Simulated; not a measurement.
# SiC (P6_3mc): V_C (site 1), q = 0, part 2 of 2

Aim: the structure, spin and electronic states of V_C (site 1) in SiC (P6_3mc) with charge 0. The model is a cell of 108 host atoms with 1 C taken out.

Plane-wave PAW DFT, r2SCAN; relaxation and single points of a defect supercell.

So far: The starting structure; Relaxing the atoms, r2SCAN.

**3. Levels and charges at this geometry**

Level of this step: plane-wave PAW DFT, r2SCAN; single point of a neutral defect supercell on the structure relaxed with r2SCAN; PAW set soft_1.

Defect states can disperse in a cell of this size, so the energy is taken again at a 2×2×2 shifted mesh, on the relaxed structure. This run also reports how far each state near the gap is spread.

The sampling is now a 2×2×2 shifted mesh.

File q0.point/input.yaml:

```yaml
crystal:
  checkpoint: "../q0.relax.run"
  host: checkpoint
basis:
  ecutwfc: 500
  xc_grid: 2
hamiltonian:
  xc: r2scan
  pseudopotentials: { kind: paw, paw: { folder: soft_1 } }
kpoints:
  mp_grid: { grid: [2, 2, 2], shift: [0.5, 0.5, 0.5] }
scf:
  occupations: { method: fermi_dirac, width: 0.01 }
  max_iter: 80
output:
  forces: true
  eigenvalues: true
  charged_corrections:
    epsilon: [7.09, 7.09, 7.35]
    static_epsilon: [10.43, 10.43, 10.95]
    defect_position: [0.555556, 0.444444, 0.541528]
  eigenstates: { localisation: true }
  populations: true
  band_densities: [{ bands: [v1, v1] }, { bands: [c1, c1] }]
  write_density: true
  write_potential: true
  volumetric_format: npy
  elf: true
checkpoint:
  read: "../q0.relax.run"
  write: "../q0.point.run"
  compress: false
  write_wavefunctions: false
  write_every: 100000
```

Launch:

```console
$ dft run input.yaml --threads 4 --pin off --max-ram 15073MiB --backend cpu --events-out ev --progress --plain --runs-dir out
```

Numbers of over 12 decimals in the logs are rounded to 6 here.

The program printed:

```text
[...]
crystal.checkpoint: the structure is that of <dir>, a `relax` run, at its step 8: its result, under r2scan at a charge of 0 e; 107 atoms read, 0 with a starting moment; crystal.structure_sha256 for this input is
[...]
Crystal: 107 atoms, lattice volume = 1066.620 Å³
Basis set: ecut = 500 eV, 27187 PW (Γ), exchange–correlation on 144×144×240 points (8 copies of the dense FFT grid, shifted against one another)
Bands: 321, of which v1, the nominal top of the filled ones, is band 214 counted from 1 (213 counted from 0)
Symmetry: 1 space group operations
[...]
k-points: 4 of 8 (time reversal used)
[...]
SCF iter   7: F=-47873.783879 eV  HF=-47873.783879 eV  |F-HF|=4.66e-10  |Δ(HF+E_count)|=   9.23e-9  Δρ=7.67e-7  dr2=6.66e-9  dr2_τ=6.21e-10  ethr=2.34e-11  ⟨swp⟩=14.8  Hψ=9508  notcnv=0
SCF 1 converged in 7 iterations: F = -47873.783879 eV  dr2 = 6.66e-9
[...]
SCF converged after 7 iterations
Free energy (F): -47873.783879 eV
[...]
Internal energy: -47873.783879 eV  (E = F + TS)
E sigma→0 (E₀):  -47873.783879 eV
Fermi energy:    11.716558 eV
[...]
--- Forces (eV/Å), atoms counted from 1 ---
  atom   1  Si     0.05243530    -0.01926534     0.05249865
  atom   2  Si    -0.01498435     0.03637816     0.00422370
  [... 20 atoms left out ...]
  atom  23  C     -0.01026316    -0.02030226    -0.05333271
  [... 21 atoms left out ...]
  atom  45  C     -0.02223502    -0.01632710    -0.03010331
  [... 5 atoms left out ...]
  atom  51  Si    -0.18889556    -0.01114937     0.17925515
  [... 1 atom left out ...]
  atom  53  Si    -0.05467572     0.12693030    -0.09830168
  [... 3 atoms left out ...]
  atom  57  C     -0.09871282     0.03417665     0.07821684
  [... 12 atoms left out ...]
  atom  70  C     -0.03379992     0.03813475    -0.03086063
  [... 17 atoms left out ...]
  atom  88  Si     0.09897566     0.06766828    -0.20970033
  [... 5 atoms left out ...]
  atom  94  C      0.03319477     0.02258518     0.01152491
  [... 5 atoms left out ...]
  atom 100  Si    -0.12463741    -0.06298528    -0.07557716
  [... 2 atoms left out ...]
  atom 103  C      0.05575175     0.02206277    -0.02477899
  [... 4 atoms left out ...]
  max |Σ_I F_I| component: 4.10e-2 eV/Å
--- Band table (eV) ---
[...]
[... further k-points left out ...]
--- Löwdin populations: 107 sites ---
  site symbol       q [e]
     0     Si      2.9026
     1     Si      2.8990
  [... 20 atoms left out ...]
    22      C      4.9486
  [... 21 atoms left out ...]
    44      C      4.9506
  [... 5 atoms left out ...]
    50     Si      3.2478
  [... 1 atom left out ...]
    52     Si      3.2398
  [... 3 atoms left out ...]
    56      C      4.9858
  [... 12 atoms left out ...]
    69      C      4.9903
  [... 17 atoms left out ...]
    87     Si      3.2291
  [... 5 atoms left out ...]
    93      C      4.9483
  [... 5 atoms left out ...]
    99     Si      3.2413
  [... 2 atoms left out ...]
   102      C      4.9630
  [... 4 atoms left out ...]
  spilling = 0.010469 (of n_electrons = 428.000000)
--- Band densities, each state counted as filled ---
  window                                       electrons  max residual (eV)  cut levels
  bands: [v1, v1]                               2.000000             3.4e-9           0
  bands: [c1, c1]                               2.000000             5.0e-4           0
```

It took 3.2 min on 4 threads of Arm Neoverse V2, shared host; peak memory 7.6 GiB.

The column dr2 measures how far the density is from self-consistency, as an energy; F and HF (Harris–Foulkes) agree once it is small.

Under r2SCAN at a 2×2×2 shifted mesh the largest force component on this structure is 0.21 eV/Å, so it isn't at rest in these settings.

States next to the filling edge at the first k-point, on the run's own zero (eigenstates.tsv). The participation number counts the atoms that a state is spread over, of 107; bands count from 0.

| spin | band | energy (eV) | occupation | participation | largest share on | share |
| --- | --- | --- | --- | --- | --- | --- |
| both | 208 | 9.219 | 2.00 | 71.2 | C105 | 0.03 |
| both | 209 | 9.351 | 2.00 | 71.7 | C8 | 0.03 |
| both | 210 | 9.400 | 2.00 | 70.6 | C24 | 0.03 |
| both | 211 | 9.466 | 2.00 | 71.1 | C78 | 0.03 |
| both | 212 | 9.585 | 2.00 | 77.1 | C34 | 0.02 |
| both | 213 | 10.799 | 2.00 | 13.5 | Si53 | 0.15 |
| both | 214 | 12.262 | 0.00 | 13.9 | Si88 | 0.17 |
| both | 215 | 12.568 | 0.00 | 20.7 | Si51 | 0.13 |
| both | 216 | 12.815 | 0.00 | 92.2 | Si88 | 0.02 |
| both | 217 | 12.927 | 0.00 | 92.4 | Si51 | 0.03 |
| both | 218 | 13.091 | 0.00 | 84.2 | Si88 | 0.03 |

Under r2SCAN at the first k-point of a 2×2×2 shifted mesh, the highest filled state is spread over 13 of 107 atoms, and the lowest empty one, 1.46 eV above it, is spread over 14 of 107 atoms.

Valence electrons by atom (Löwdin), nearest atoms first, with the excess over far atoms of the same element, which can also hold differences between inequivalent host sites (the log counts sites from 0):

| atom | distance from the centre (Å) | electrons | excess |
| --- | --- | --- | --- |
| Si100 | 1.76 | 3.241 | 0.327 |
| Si51 | 1.78 | 3.248 | 0.333 |
| Si88 | 1.80 | 3.229 | 0.315 |
| Si53 | 1.83 | 3.240 | 0.325 |
| C45 | 2.88 | 4.951 | -0.052 |
| C103 | 2.89 | 4.963 | -0.039 |
| C94 | 2.93 | 4.948 | -0.054 |
| C23 | 2.94 | 4.949 | -0.054 |

Smooth density of the highest filled band in the ac plane at fractional y = 0.444, through the centre, with atoms of Si and C within 0.45 Å of it.

Values in units of 1e-2 Å⁻³, 13 rows by 16 columns, each cell a mean:
```
0.0 0.0 0.0 0.0 0.0 0.0 0.0 0.0 0.0 0.0 0.0 0.0 0.0 0.0 0.0 0.0
0.0 0.0 0.0 0.0 0.0 0.0 0.0 0.0 0.0 0.0 0.0 0.0 0.0 0.0 0.0 0.0
0.0 0.0 0.0 0.0 0.1 0.2 0.1 0.0 0.1 0.1 0.0 0.0 0.2 0.1 0.0 0.0
0.0 0.0 0.0 0.1 0.1 0.1 0.4 0.6 0.6 0.5 0.6 0.4 0.1 0.1 0.1 0.0
0.0 0.0 0.0 0.1 0.1 0.2 0.3 0.6 2.0 2.3 0.9 0.3 0.2 0.1 0.1 0.0
0.0 0.1 0.1 0.4 0.5 0.1 0.2 0.6 2.0 2.3 0.9 0.2 0.1 0.3 0.5 0.1
0.1 0.2 0.2 0.2 0.1 0.1 0.8 2.0 2.1 2.0 1.7 0.7 0.2 0.2 0.2 0.1
0.0 0.0 0.0 0.0 0.0 0.2 0.3 0.3 0.5 0.5 0.3 0.3 0.2 0.0 0.0 0.0
0.1 0.1 0.1 0.0 0.1 0.1 0.1 0.2 0.1 0.1 0.2 0.1 0.1 0.1 0.0 0.1
0.0 0.0 0.1 0.3 0.2 0.0 0.0 0.0 0.0 0.0 0.0 0.0 0.0 0.1 0.3 0.1
0.1 0.0 0.1 0.3 0.1 0.0 0.0 0.0 0.0 0.0 0.0 0.0 0.0 0.1 0.2 0.1
0.0 0.0 0.0 0.0 0.0 0.0 0.0 0.0 0.0 0.0 0.0 0.0 0.0 0.0 0.0 0.0
0.0 0.0 0.0 0.0 0.0 0.0 0.0 0.0 0.0 0.0 0.0 0.0 0.0 0.0 0.0 0.0
```
Columns run along a (9.1 Å), rows up along c (14.9 Å). Atoms in or near the plane, at fractional coordinates: Si at (0.22, 0.33), Si at (0.23, 0.67), C at (0.22, 0.21), C at (0.23, 0.54), Si at (0.55, 0.33), Si at (0.57, 0.66), C at (0.55, 0.21), Si at (0.89, 0.33), Si at (0.89, 0.67), C at (0.89, 0.21), C at (0.88, 0.54).

Smooth density of the lowest empty band in the ac plane at fractional y = 0.444, through the centre, with atoms of Si and C within 0.45 Å of it.

Values in units of 1e-2 Å⁻³, 13 rows by 16 columns, each cell a mean:
```
0.0 0.0 0.0 0.0 0.0 0.0 0.0 0.0 0.0 0.0 0.0 0.0 0.0 0.0 0.0 0.0
0.0 0.0 0.0 0.0 0.0 0.0 0.0 0.0 0.0 0.0 0.0 0.0 0.0 0.0 0.0 0.0
0.0 0.0 0.0 0.1 0.1 0.1 0.0 0.0 0.0 0.0 0.0 0.0 0.0 0.1 0.1 0.1
0.0 0.0 0.0 0.1 0.2 0.1 0.1 0.3 0.1 0.1 0.2 0.1 0.1 0.1 0.2 0.1
0.2 0.2 0.1 0.1 0.2 0.2 0.5 1.0 0.9 1.7 2.6 1.1 0.2 0.2 0.1 0.1
2.2 2.2 2.0 1.9 2.7 0.8 3.4 4.9 1.6 2.4 6.7 4.8 0.9 3.4 2.0 2.0
3.3 3.2 1.6 1.5 2.2 0.8 5.6 8.0 2.2 1.6 7.0 5.6 0.9 2.7 1.6 1.6
0.3 0.3 0.1 0.1 0.1 0.1 0.6 0.8 0.4 0.2 0.6 0.5 0.1 0.1 0.1 0.1
0.1 0.1 0.1 0.0 0.1 0.1 0.2 0.5 0.2 0.1 0.4 0.2 0.1 0.1 0.0 0.1
0.0 0.0 0.1 0.2 0.1 0.0 0.0 0.1 0.1 0.0 0.1 0.0 0.0 0.1 0.1 0.1
0.0 0.0 0.0 0.1 0.1 0.0 0.0 0.1 0.1 0.1 0.1 0.0 0.0 0.1 0.1 0.1
0.0 0.0 0.0 0.0 0.0 0.0 0.0 0.0 0.0 0.0 0.0 0.0 0.0 0.0 0.0 0.0
0.0 0.0 0.0 0.0 0.0 0.0 0.0 0.0 0.0 0.0 0.0 0.0 0.0 0.0 0.0 0.0
```
Columns run along a (9.1 Å), rows up along c (14.9 Å). Atoms in or near the plane, at fractional coordinates: Si at (0.22, 0.33), Si at (0.23, 0.67), C at (0.22, 0.21), C at (0.23, 0.54), Si at (0.55, 0.33), Si at (0.57, 0.66), C at (0.55, 0.21), Si at (0.89, 0.33), Si at (0.89, 0.67), C at (0.89, 0.21), C at (0.88, 0.54).

Electrostatic potential energy in the ac plane at fractional y = 0.444, through the centre, with atoms of Si and C within 0.45 Å of it. With pseudopotentials it is smooth inside the atoms' cores, unlike the true potential.

Values in eV, 13 rows by 16 columns, each cell a mean:
```
  7   7  10  12  11   8   6   9  12  12  10   6   8  11  12  11
  6   5  11  13  12   8   4   9  12  13  10   5   7  12  13  11
  6   5   9  11  11   8   5   8  11  11   9   5   7  10  11  10
 10  10   4  -6  -3   9  11   9   0  -2   8  11   9  -1  -7   2
  9  10  -8 -13 -16   3  11   2 -20 -19  -4  10   6 -15 -12 -12
 10  10   5 -14 -11   9  11  10  10   9  10  11  10  -9 -15   3
  2   2   7  -3  -1   8   4   7  12  12   7   4   8   0  -4   6
 10  10   9   5   8  11  11  10   6   6  10  10  11   8   5   9
  8   9 -12 -15 -19   3  10  -2 -18 -18  -5   9   5 -18 -14 -14
 11  11   4 -12  -4  10  12   8  -9 -10   7  12  10  -2 -13   2
  3   2   0 -16  -9   5   1   4 -14 -15   3   1   4  -7 -17  -2
  8   8  11  13  12  10   7  10  13  13  11   7   9  12  13  12
  4   3  10  12  12   7   2   8  12  12   9   3   6  11  12  11
```
Columns run along a (9.1 Å; values clipped at the 3rd and 97th percentile), rows up along c (14.9 Å). Atoms in or near the plane, at fractional coordinates: Si at (0.22, 0.33), Si at (0.23, 0.67), C at (0.22, 0.21), C at (0.23, 0.54), Si at (0.55, 0.33), Si at (0.57, 0.66), C at (0.55, 0.21), Si at (0.89, 0.33), Si at (0.89, 0.67), C at (0.89, 0.21), C at (0.88, 0.54).

**4. Outcome**

| Item | Value |
| --- | --- |
| charge | 0 |
| total moment | none, the run has no spin polarisation |
| energy gained in the first finished relaxation of this state as set up | 4.77 eV, from the randomly displaced start |
| largest displacement from the ideal sites | 0.25 Å |
| atoms nearest to the centre | Si 1.76, Si 1.78, Si 1.80, Si 1.83, C 2.88, C 2.89, C 2.93, C 2.94 Å |
| highest filled state at the first k-point | spread over 13 of 107 atoms |
| lowest empty state at the first k-point | 1.46 eV above it, spread over 14 of 107 atoms |

In words: At charge 0 the cell relaxes by 4.77 eV from its start (a figure that depends in part on that start) in its first finished relaxation; after the last one (r2SCAN) atoms stand up to 0.25 Å from the ideal sites; at the first k-point the highest filled state is spread over 13 of 107 atoms and the lowest empty one lies 1.46 eV above it. place-levels (r2SCAN) holds charge 0 at 0 μB, and puts (+1/0) at 1.39 eV and (0/−1) at 2.40 eV above the valence top, with a gap of 2.37 eV. The energy fell by 4.767 eV from the randomly displaced start; against the sites as typed, Si51 ends farthest off, by 0.25 Å, once the mean shift is taken out. What this leaves open: r2SCAN makes the gap too small and tends to spread out bound carriers; force components of up to 0.21 eV/Å remain in a run at the final settings.

[Logs are printed without paths, hosts, clocks, repeated set-up lines and the standing remarks that a program may print on its own settings, such as how far it seeks lower states.]

[Hosts, paths, dates, database ids (printed as entryN), source tags and the programs' standing remarks are cut or masked in the printed files.]

[A defect's name tells the site on which it was built; relaxed atoms can leave that site.]

[For some hosts the program warned that the k-mesh of the response run may be too coarse for force constants and the static dielectric constant; such warnings are not shown here.]
